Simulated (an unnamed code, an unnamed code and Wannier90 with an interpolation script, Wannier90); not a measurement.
Planning a run of the unnamed code on MgF2 (Sellaite). The input:

```yaml
crystal:
  lattice:
    - [4.625, 0.0, 0.0]
    - [0.0, 4.625, 0.0]
    - [0.0, 0.0, 3.052]
  atoms:
    - { symbol: Mg, position: [0.0, 0.0, 0.0] }
    - { symbol: Mg, position: [0.5, 0.5, 0.5] }
    - { symbol: F, position: [0.303, 0.303, 0.0] }
    - { symbol: F, position: [0.197, 0.803, 0.5] }
    - { symbol: F, position: [0.697, 0.697, 0.0] }
    - { symbol: F, position: [0.803, 0.197, 0.5] }
kpoints:
  mp_grid: { grid: [4, 4, 6] }
hamiltonian:
  xc: pbe
scf:
  occupations: { method: fixed }
gw:
  n_empty_bands: 272
  ecut_chi: 150.0
  qp_bands: [v12, c2]
  screening: { model: contour_deformation }
```

```sh
dft run input.yaml --threads 8 --pin off --max-ram 18432MiB --backend cpu --events-out ev --progress --plain --runs-dir out
```

**Question.** How long will it take on 8 threads of Arm Neoverse V1, shared host, and how much memory?

It took 4.3 min; on shared hardware allow 2.1 min to 8.6 min. Peak host memory was 1.4 GiB. The sizes that set the cost: 1259 plane waves a state, 24 irreducible k points, 296 bands summed, 267 plane waves in the screening and 6 SCF cycles.

The screening grows as filled bands × empty bands × pairs of k points, times the square of the screening basis for the matrix.

[Paths, hosts, dates, memory and timing lines, banners, echoed tables and standing remarks are left out of the program output.]

[Logs are printed without paths, hosts, clocks, repeated set-up lines and the standing remarks that a program may print on its own settings, such as how far it seeks lower states.]

[Runs of the session that timed out or met a known fault of the program may be left out.]

[Hosts, paths, dates, database ids (printed as entryN), source tags and the programs' standing remarks are cut or masked in the printed files.]
